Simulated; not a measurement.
**V_P in SrCd2P2 (P-3m1), charge +2**

Aim: the structure, spin and electronic states of V_P in SrCd2P2 (P-3m1) with charge +2. The model is a cell of 40 host atoms with 1 P taken out.

Program: an electronic-structure code. Level of theory: plane-wave PAW DFT, PBEsol; relaxation and single points of a defect supercell at fixed charge in a uniform background. Results are calculated unless marked as measured.

### 1. Starting point

The cell holds 39 atoms: 8 Sr, 16 Cd and 15 P. Cell: a = 8.618 Å, b = 8.618 Å, c = 14.368 Å, α = 90.0°, β = 90.0°, γ = 120.0°. It derives from SrCd2P2 (space group P-3m1). Nearest the centre at fractional (0.333, 0.667, 0.374): Cd31 at 2.62 Å, Cd2 at 2.62 Å, Cd12 at 2.62 Å, Cd13 at 2.75 Å, Sr35 at 3.08 Å, Sr15 at 3.08 Å, Sr25 at 3.08 Å, P33 at 4.31 Å. The cell carries charge +2.

Known beforehand: the electronic dielectric constant, (12.06, 12.06, 10.95), and the static one, (18.72, 18.72, 23.60), computed on the host (DFPT, PBEsol).

The cell's shortest repeat is 8.6 Å.

Spin is on, and the cell's moment is fixed at 1 μB.

### 2. Relaxation, PBEsol

The atoms start from small random displacements, which break the site symmetry. Forces are taken at the zone centre alone. The cell holds 2 electrons fewer than the neutral one, with a uniform background that keeps it neutral on the whole. The electron count is odd, so at least one spin is unpaired; this run locks the moment at 1 μB.

qp2_M1.relax/input.yaml

```yaml
crystal:
  lattice:
    - [8.61848826, 0.0, 0.0]
    - [-4.30924413, 7.46382977, 0.0]
    - [0.0, 0.0, 14.36849301]
  atoms:
    - { symbol: Sr, position: [0.0, 0.0, 0.0] }
    - { symbol: Cd, position: [0.16666667, 0.33333333, 0.31757523] }
    - { symbol: Cd, position: [0.33333333, 0.16666667, 0.18242477] }
    - { symbol: P, position: [0.33333333, 0.16666667, 0.37372976] }
    - { symbol: P, position: [0.16666667, 0.33333333, 0.12627024] }
    - { symbol: Sr, position: [0.0, 0.0, 0.5] }
    - { symbol: Cd, position: [0.16666667, 0.33333333, 0.81757523] }
    - { symbol: Cd, position: [0.33333333, 0.16666667, 0.68242477] }
    - { symbol: P, position: [0.33333333, 0.16666667, 0.87372976] }
    - { symbol: P, position: [0.16666667, 0.33333333, 0.62627024] }
    - { symbol: Sr, position: [0.0, 0.5, 0.0] }
    - { symbol: Cd, position: [0.16666667, 0.83333333, 0.31757523] }
    - { symbol: Cd, position: [0.33333333, 0.66666667, 0.18242477] }
    - { symbol: P, position: [0.16666667, 0.83333333, 0.12627024] }
    - { symbol: Sr, position: [0.0, 0.5, 0.5] }
    - { symbol: Cd, position: [0.16666667, 0.83333333, 0.81757523] }
    - { symbol: Cd, position: [0.33333333, 0.66666667, 0.68242477] }
    - { symbol: P, position: [0.33333333, 0.66666667, 0.87372976] }
    - { symbol: P, position: [0.16666667, 0.83333333, 0.62627024] }
    - { symbol: Sr, position: [0.5, 0.0, 0.0] }
    - { symbol: Cd, position: [0.66666667, 0.33333333, 0.31757523] }
    - { symbol: Cd, position: [0.83333333, 0.16666667, 0.18242477] }
    - { symbol: P, position: [0.83333333, 0.16666667, 0.37372976] }
    - { symbol: P, position: [0.66666667, 0.33333333, 0.12627024] }
    - { symbol: Sr, position: [0.5, 0.0, 0.5] }
    - { symbol: Cd, position: [0.66666667, 0.33333333, 0.81757523] }
    - { symbol: Cd, position: [0.83333333, 0.16666667, 0.68242477] }
    - { symbol: P, position: [0.83333333, 0.16666667, 0.87372976] }
    - { symbol: P, position: [0.66666667, 0.33333333, 0.62627024] }
    - { symbol: Sr, position: [0.5, 0.5, 0.0] }
    - { symbol: Cd, position: [0.66666667, 0.83333333, 0.31757523] }
    - { symbol: Cd, position: [0.83333333, 0.66666667, 0.18242477] }
    - { symbol: P, position: [0.83333333, 0.66666667, 0.37372976] }
    - { symbol: P, position: [0.66666667, 0.83333333, 0.12627024] }
    - { symbol: Sr, position: [0.5, 0.5, 0.5] }
    - { symbol: Cd, position: [0.66666667, 0.83333333, 0.81757523] }
    - { symbol: Cd, position: [0.83333333, 0.66666667, 0.68242477] }
    - { symbol: P, position: [0.83333333, 0.66666667, 0.87372976] }
    - { symbol: P, position: [0.66666667, 0.83333333, 0.62627024] }
  host:
    repeats: [2, 2, 2]
    atoms:
      - { symbol: Sr, position: [0.0, 0.0, 0.0] }
      - { symbol: Cd, position: [0.33333333, 0.66666667, 0.63515045] }
      - { symbol: Cd, position: [0.66666667, 0.33333333, 0.36484955] }
      - { symbol: P, position: [0.66666667, 0.33333333, 0.74745951] }
      - { symbol: P, position: [0.33333333, 0.66666667, 0.25254049] }
total_charge: 2
basis:
  ecutwfc: 420
  xc_grid: 2
hamiltonian:
  xc: pbesol
kpoints:
  mp_grid: { grid: [1, 1, 1] }
magnetization:
  spin_polarized: true
  initial_magnetization: 1
  spin_locking: { lock_magnetization: hard }
scf:
  occupations: { method: fixed }
  max_iter: 100
output:
  forces: true
  charged_corrections:
    epsilon: [12.06, 12.06, 10.95]
    static_epsilon: [18.72, 18.72, 23.6]
    defect_position: [0.333333, 0.666667, 0.372837]
relax:
  f_tol: 0.02
  max_steps: 80
  random_displacement: { seed: 5779 }
checkpoint:
  write: "../qp2_M1.relax.run"
  compress: false
  write_wavefunctions: true
  write_every: 100000
```

Run with:

```bash
dft run input.yaml --threads 4 --pin off --max-ram 6594MiB --backend cpu --events-out ev --progress --plain --runs-dir out
```

Numbers of over 12 decimals in the logs are rounded to 6 here.

Log:

```text
[... repeated set-up lines and file paths are left out, and long positions are rounded to six places ...]
Engine: dft, aarch64-unknown-linux-gnu
Pseudopotentials: kind: paw
Pseudopotential: Sr, paw, valence charge 10, recommended cutoff 420 eV (normal), Sr.paw
Pseudopotential: Cd, paw, valence charge 20, recommended cutoff 420 eV (normal), Cd.paw
Pseudopotential: P, paw, valence charge 5, recommended cutoff 420 eV (normal), P.paw
Functional definition: PBEsol
  exchange = pbesol_x
  correlation = pbesol_c
Crystal: 39 atoms, lattice volume = 924.281 Å³
Basis set: ecut = 420 eV, 18007 PW (Γ), exchange–correlation on 120×120×200 points (8 copies of the dense FFT grid, shifted against one another)
Bands: 285, of which v1, the nominal top of the filled ones, is band 237 counted from 1 (236 counted from 0)
Symmetry: 1 space group operations
k-points: 1
Non-local potential: Sr, projectors of the file, l = 0: 3, l = 1: 2, l = 2: 2
Non-local potential: Cd, projectors of the file, l = 0: 3, l = 1: 2, l = 2: 2, l = 3: 1
Non-local potential: P, projectors of the file, l = 0: 2, l = 1: 2, l = 2: 2
PAW form: soft (Blöchl's): semilocal exchange-correlation on the pseudo side does not see the compensation charge
PAW frozen core: Sr, regenerated for the run's functional, and the local potential with it (the file was generated under x = pbe(κ = 0.804, μ = 0.219515), c = pbe(β = 0.066725))
PAW frozen core: Cd, regenerated for the run's functional, and the local potential with it (the file was generated under x = pbe(κ = 0.804, μ = 0.219515), c = pbe(β = 0.066725))
PAW frozen core: P, regenerated for the run's functional, and the local potential with it (the file was generated under x = pbe(κ = 0.804, μ = 0.219515), c = pbe(β = 0.066725))
PAW one-centre angular grid: Sr, 110 points (default); XC on 64 Gauss nodes
PAW one-centre angular grid: Cd, 590 points (default); XC on 64 Gauss nodes
PAW one-centre angular grid: P, 110 points (default); XC on 64 Gauss nodes
Initial density: superposition of atomic densities (chi_scale 0.1, normalization cell, long waves kept (reshape's long-wave potential 0.22 eV rms))
Starting moments: Σ|m| = 1 μB on 39 of 39 sites
Initial wavefunctions: pseudopotential atomic-orbital guess
Functional: x = pbesol(κ = 0.804, μ = 0.123457), c = pbesol(β = 0.046)
SCF iter   1: F=—  HF=-170036.294985 eV  |F-HF|=—  |Δ(HF+E_count)|=         —  Δρ=2.11e-2 (↑2.11e-2 ↓2.05e-2)  dr2=8.64e1  dr2_m=2.43e-2  M=1.000 μB ∫|m|=1.027 μB  β_m=0.30  ethr=3.10e-3  ⟨swp⟩=6.0  Hψ=1992  notcnv=0  defer=90
preconditioner: auto → Resta (q_TF=auto, 2.440 Å⁻¹)  ε∞=5.2  [insulator: Δε(μ)=0.027 eV  Ē_g=10.867 eV  n_scr=244 (ndim 8)  ℏωp=22.2 eV  f_vac=0.005  ε∞_Penn≈5.2]
spin=Collinear: Resta preconditioning applied to the charge; magnetization (m = ρ↑ − ρ↓) channel mixes plain (no charge-response kernel on spin).
SCF iter   2: F=—  HF=-170024.080595 eV  |F-HF|=—  |Δ(HF+E_count)|=    1.22e1  Δρ=1.37e-2 (↑1.37e-2 ↓1.34e-2)  dr2=3.20e1  dr2_m=1.21e-2  M=1.000 μB ∫|m|=1.042 μB  β_m=0.53  ethr=3.10e-3  ⟨swp⟩=3.5  Hψ=784  notcnv=0  defer=89
SCF iter   3: F=—  HF=-170016.429020 eV  |F-HF|=—  |Δ(HF+E_count)|=    7.65e0  Δρ=3.96e-3 (↑3.96e-3 ↓3.90e-3)  dr2=8.88e-1  dr2_m=1.04e-3  M=1.000 μB ∫|m|=1.097 μB  β_m=0.64  ethr=3.10e-3  ⟨swp⟩=5.0  Hψ=1146  notcnv=0  defer=84
SCF iter   4: F=—  HF=-170016.251972 eV  |F-HF|=—  |Δ(HF+E_count)|=   1.77e-1  Δρ=1.72e-3 (↑1.69e-3 ↓1.72e-3)  dr2=1.40e-1  dr2_m=2.09e-4  M=1.000 μB ∫|m|=1.124 μB  β_m=0.73  ethr=1.88e-4  ⟨swp⟩=4.5  Hψ=1062  notcnv=0  defer=93
SCF iter   5: F=—  HF=-170016.255536 eV  |F-HF|=—  |Δ(HF+E_count)|=   3.56e-3  Δρ=4.97e-4 (↑4.71e-4 ↓4.97e-4)  dr2=1.77e-2  dr2_m=4.02e-5  M=1.000 μB ∫|m|=1.135 μB  β_m=0.83  ethr=2.96e-5  ⟨swp⟩=4.5  Hψ=849  notcnv=0  defer=93
SCF iter   6: F=—  HF=-170016.259590 eV  |F-HF|=—  |Δ(HF+E_count)|=   4.05e-3  Δρ=2.62e-4 (↑2.18e-4 ↓2.62e-4)  dr2=6.50e-3  dr2_m=2.64e-5  M=1.000 μB ∫|m|=1.137 μB  β_m=0.84  ethr=3.74e-6  ⟨swp⟩=3.5  Hψ=752  notcnv=0  defer=93
SCF iter   7: F=—  HF=-170016.259389 eV  |F-HF|=—  |Δ(HF+E_count)|=   2.01e-4  Δρ=1.00e-4 (↑8.30e-5 ↓1.00e-4)  dr2=1.54e-3  dr2_m=4.21e-6  M=1.000 μB ∫|m|=1.137 μB  β_m=0.86  ethr=1.37e-6  ⟨swp⟩=3.0  Hψ=675  notcnv=0  defer=93
SCF iter   8: F=—  HF=-170016.259616 eV  |F-HF|=—  |Δ(HF+E_count)|=   2.27e-4  Δρ=5.18e-5 (↑4.01e-5 ↓5.18e-5)  dr2=3.81e-4  dr2_m=1.44e-6  M=1.000 μB ∫|m|=1.137 μB  β_m=0.83  ethr=3.26e-7  ⟨swp⟩=3.0  Hψ=604  notcnv=0  defer=93
SCF iter   9: F=—  HF=-170016.259661 eV  |F-HF|=—  |Δ(HF+E_count)|=   4.50e-5  Δρ=1.95e-5 (↑1.94e-5 ↓1.95e-5)  dr2=2.16e-5  dr2_m=1.17e-8  M=1.000 μB ∫|m|=1.137 μB  β_m=0.84  ethr=8.05e-8  ⟨swp⟩=2.5  Hψ=589  notcnv=0  defer=93
SCF iter  10: F=-170016.259678 eV  HF=-170016.259676 eV  |F-HF|=1.49e-6  |Δ(HF+E_count)|=   1.50e-5  Δρ=5.31e-6 (↑5.30e-6 ↓5.31e-6)  dr2=2.43e-6  dr2_m=1.34e-9  M=1.000 μB ∫|m|=1.136 μB  ethr=2.11e-9  ⟨swp⟩=5.0  Hψ=1512  notcnv=0
SCF 1 converged in 10 iterations: F = -170016.259678 eV  dr2 = 2.43e-6
  greatest PAW one-centre occupation: 1.000 electrons in one spin orbital (limit 2), on the Cd atom at site 1 (counted from 0), in its partial waves of l = 0
relax step   1: F+E_penalty+E_count = -170016.25967780 eV  Δ(F+E_penalty+E_count) = +0.000e0 eV  max|allowed force component| = 8.836e-1 eV/Å  Δτ_max = 0.0000 Å  (10 SCF iters, dr2 threshold 1.00e-5 eV, accepted)
[... the SCF cycles and remarks between the steps are left out from here to the last step ...]
relax step   2: F+E_penalty+E_count = -170017.12435709 eV  Δ(F+E_penalty+E_count) = -8.647e-1 eV  max|allowed force component| = 3.710e-1 eV/Å  Δτ_max = 0.1946 Å  (7 SCF iters, dr2 threshold 4.88e-5 eV, accepted)
relax step   3: F+E_penalty+E_count = -170017.22156290 eV  Δ(F+E_penalty+E_count) = -9.721e-2 eV  max|allowed force component| = 1.345e-1 eV/Å  Δτ_max = 0.1219 Å  (7 SCF iters, dr2 threshold 8.60e-6 eV, accepted)
relax step   4: F+E_penalty+E_count = -170017.24381791 eV  Δ(F+E_penalty+E_count) = -2.226e-2 eV  max|allowed force component| = 3.982e-2 eV/Å  Δτ_max = 0.0579 Å  (7 SCF iters, dr2 threshold 2.38e-6 eV, accepted)
relax step   5: F+E_penalty+E_count = -170017.24002685 eV  Δ(F+E_penalty+E_count) = +3.791e-3 eV  max|allowed force component| = 7.385e-2 eV/Å  Δτ_max = 0.0234 Å  (8 SCF iters, rejected (line search))
SCF iter   1: F=—  HF=-170017.247825 eV  |F-HF|=—  |Δ(HF+E_count)|=         —  Δρ=3.03e-4 (↑2.65e-4 ↓3.03e-4)  dr2=2.88e-3  dr2_m=3.30e-5  M=1.000 μB ∫|m|=1.139 μB  β_m=0.30  ethr=3.22e-6  ⟨swp⟩=6.0  Hψ=1320  notcnv=0  defer=93
[...]
NSCF: frozen V_eff on 1 k-points
the band table was solved once a step of the walk had ended and its energy, with any forces and stress, was formed, with the checks that follow a solve (2436 applications of the Hamiltonian). They found nothing against the state; [...]
SCF converged after 8 iterations
Stability checked in part: among states of this total moment the steps that led to this state did not find it unstable. No probe was made; neither looks for a lower state of another moment (fixed_total_moment; see scf.lower_state_search)
Magnetization: 1.0000 μB (237.0000 up, 236.0000 down)
Absolute magnetization: 1.1412 μB (∫|ρ↑−ρ↓|, with the PAW one-centre terms)
Spin contamination: 0.0013 ħ² per cell (⟨S²⟩ above its minimum at these occupations)
Per-site moments (μB) at R_I (Å): [(-0.000759522, 1.246187), (0.00197625, 1.095763), (0.00659169, 1.100184), [... 36 left out ...]
Free energy (F): -170017.245881 eV
Harris-Foulkes:  -170017.245881 eV  (|F-HF|=1.14e-9)
Internal energy: -170017.245881 eV  (E = F + TS)
E sigma→0 (E₀):  -170017.245881 eV
Fermi energy:    9.555775 (↑ 9.525999, ↓ 9.555775) eV
--- Per-component energies (eV) ---
  E_band       = -8088.992314
  E_kinetic    = 11073.558021
  E_local      = -71849.460797  (includes V_loc(G=0)·N_el)
  E_nonlocal   = 2703.929523
  E_hartree    = 32383.263188
  E_xc         = -5086.689313
  E_vxc        = -5727.926400  (∫ρ·V_xc dr)
  E_paw        = -93673.269943  (= ΣΔE_a)
  E_vpaw       = -9055.619863  (= ΣTr[D̂ρ^β])
  E_aug_tail   = 0.000223  (compensation charges beyond the density's cutoff)
  E_ewald      = -45575.814359
  E_core_change = 7.237576  (= ΣΔE_core)
  E_smearing   = -0.000000  (= −TS)
  E_closure    = 0.000000  (closes the sum)
  E_deformation_potential = 31.170008  (in the stress; not in F)
  Σ components = -170017.245881   (vs F -170017.245881, Δ=0.00e0)
--- Forces (eV/Å), atoms counted from 1 ---
  atom   1  Sr    -0.00106654     0.00296360     0.01000079
  atom   2  Cd     0.00048609     0.00110295     0.00396459
  atom   3  Cd     0.00049976     0.00154640    -0.00483351
  atom   4  P      0.00512566     0.00191610     0.00586471
  atom   5  P      0.00393211    -0.00164524    -0.00622923
  atom   6  Sr    -0.00030285     0.00094368     0.01076094
  atom   7  Cd    -0.00366554    -0.00254315     0.00160329
  atom   8  Cd    -0.00142482     0.00002176    -0.00160554
  atom   9  P     -0.00048770    -0.00304516    -0.00333755
  atom  10  P      0.00251838    -0.00423016    -0.00383383
  atom  11  Sr     0.00019685    -0.00346228     0.00446556
  atom  12  Cd    -0.00008424     0.00037129     0.00189971
  atom  13  Cd    -0.00255469     0.00034856     0.01110367
  atom  14  P      0.00158465     0.00280866    -0.00198566
  atom  15  Sr     0.00236085     0.00528985    -0.01181950
  atom  16  Cd    -0.00364926     0.00580130     0.00157101
  atom  17  Cd    -0.00779732     0.00528267     0.00106307
  atom  18  P      0.00213272    -0.00084573    -0.00707311
  atom  19  P      0.00236715    -0.00181147    -0.00195331
  atom  20  Sr     0.00237111     0.00353926     0.00768181
  atom  21  Cd    -0.00057556    -0.00095826    -0.00764093
  atom  22  Cd    -0.00517798     0.00408906    -0.00386115
  atom  23  P     -0.00777063     0.00061064     0.00637725
  atom  24  P      0.00696749    -0.00305869    -0.00513136
  atom  25  Sr    -0.00203532    -0.00602517    -0.00860611
  atom  26  Cd     0.00312948    -0.00449796     0.00515116
  atom  27  Cd    -0.00232708    -0.00177457     0.00348108
  atom  28  P     -0.00145019     0.00041765    -0.00251917
  atom  29  P      0.00265753    -0.00062221     0.00703017
  atom  30  Sr     0.00041714    -0.00135361     0.00361480
  atom  31  Cd    -0.00125161     0.00137587     0.00329282
  atom  32  Cd    -0.00180755    -0.00347593    -0.00402969
  atom  33  P      0.00425245    -0.00817258     0.00668466
  atom  34  P     -0.00123089    -0.00169069    -0.00732828
  atom  35  Sr    -0.00339835     0.00270405    -0.00755721
  atom  36  Cd    -0.00018456     0.00438811     0.00141834
  atom  37  Cd     0.00066561     0.00067013    -0.00300101
  atom  38  P      0.00136195    -0.00062576    -0.00015557
  atom  39  P      0.00521374     0.00365768    -0.00449979
  max |Σ_I F_I| component: 2.79e-5 eV/Å
--- Charged-cell corrections in eV (Makov–Payne, q = +2.000 e, ε = [18.720, 18.720, 23.600]) ---
  F (periodic)     = -170017.245881  (uncorrected; the corrections below are reported, never added to it)
  E_corr1          = +0.384368  (monopole, q²α_M/2ε̄L, of the cell on which ε is isotropic)
  F Makov-Payne    = -170016.861514  (F + E_corr1; no measured alignment; for a localised charge, not one spread in a band: unchecked)
  no potential alignment in this run, which stands beside a crystal: run the host's input off dft write-host-input, and read the two finished runs by dft place-levels (neither reads a slab, a wire or a sheet, whose cell leaves a vacuum)
--- Band table (eV) ---
  k-point 0 ↑: bands = ["-93.0150", "-93.0129", "-93.0068", "-92.9953", [... 277 left out ...] "14.5089", "14.6375", "14.6404", "14.8107"]
  k-point 0 ↓: bands = ["-93.0130", "-93.0110", "-93.0057", "-92.9881", [... 277 left out ...] "14.5226", "14.6520", "14.6537", "14.8173"]
--- Relaxed structure (6 steps of the walk, 5 accepted, 0 SCFs on fresh bases) ---
  F+E_penalty+E_count = -170017.24588126 eV   max|allowed force component| = 1.182e-2 eV/Å
  atoms:
    - { symbol: Sr, position: [0.000218, 0.001031, 0.002923] }
    - { symbol: Cd, position: [0.169149, 0.338737, 0.313069] }
    - { symbol: Cd, position: [0.333155, 0.169148, 0.185013] }
    - { symbol: P, position: [0.332421, 0.166812, 0.375153] }
    - { symbol: P, position: [0.168340, 0.338379, 0.119107] }
    - { symbol: Sr, position: [-0.000354, 9.871123860721435e-5, 0.496964] }
    - { symbol: Cd, position: [0.164319, 0.330445, 0.811250] }
    - { symbol: Cd, position: [0.326015, 0.161537, 0.688707] }
    - { symbol: P, position: [0.330071, 0.165153, 0.879647] }
    - { symbol: P, position: [0.166221, 0.333837, 0.614977] }
    - { symbol: Sr, position: [0.000905, 0.500468, 0.000349] }
    - { symbol: Cd, position: [0.169152, 0.832653, 0.312917] }
    - { symbol: Cd, position: [0.334503, 0.669058, 0.194666] }
    - { symbol: P, position: [0.167456, 0.830444, 0.119421] }
    - { symbol: Sr, position: [-0.015666, 0.491906, 0.508587] }
    - { symbol: Cd, position: [0.164093, 0.829244, 0.811745] }
    - { symbol: Cd, position: [0.332254, 0.665370, 0.685711] }
    - { symbol: P, position: [0.332300, 0.666035, 0.877837] }
    - { symbol: P, position: [0.165849, 0.831604, 0.614769] }
    - { symbol: Sr, position: [0.497940, -0.002870, 5.140486140738868e-5] }
    - { symbol: Cd, position: [0.666394, 0.333558, 0.309769] }
    - { symbol: Cd, position: [0.835760, 0.169433, 0.185136] }
    - { symbol: P, position: [0.833854, 0.167037, 0.375209] }
    - { symbol: P, position: [0.664731, 0.331589, 0.114906] }
    - { symbol: Sr, position: [0.506067, 0.013218, 0.508197] }
    - { symbol: Cd, position: [0.664583, 0.331001, 0.817819] }
    - { symbol: Cd, position: [0.833987, 0.161521, 0.688613] }
    - { symbol: P, position: [0.834234, 0.164915, 0.879677] }
    - { symbol: P, position: [0.665267, 0.332046, 0.626345] }
    - { symbol: Sr, position: [0.498151, 0.500606, 0.000382] }
    - { symbol: Cd, position: [0.663248, 0.832835, 0.312843] }
    - { symbol: Cd, position: [0.835176, 0.670161, 0.185642] }
    - { symbol: P, position: [0.833432, 0.667753, 0.375128] }
    - { symbol: P, position: [0.662464, 0.830982, 0.119628] }
    - { symbol: Sr, position: [0.506273, 0.491945, 0.508384] }
    - { symbol: Cd, position: [0.663158, 0.829385, 0.811953] }
    - { symbol: Cd, position: [0.834268, 0.670473, 0.688608] }
    - { symbol: P, position: [0.834633, 0.670575, 0.880130] }
    - { symbol: P, position: [0.664479, 0.831594, 0.614640] }
```

Elapsed: 62 s, on 4 threads of Arm Neoverse V2, shared host; peak memory 1.8 GiB; 4 min of CPU time.

[end of part 1 of 2]

[Logs are printed without paths, hosts, clocks, repeated set-up lines and the standing remarks that a program may print on its own settings, such as how far it seeks lower states.]

[Hosts, paths, dates, database ids (printed as entryN), source tags and the programs' standing remarks are cut or masked in the printed files.]

[A defect's name tells the site on which it was built; relaxed atoms can leave that site.]

[For some hosts the program warned that the k-mesh of the response run may be too coarse for force constants and the static dielectric constant; such warnings are not shown here.]
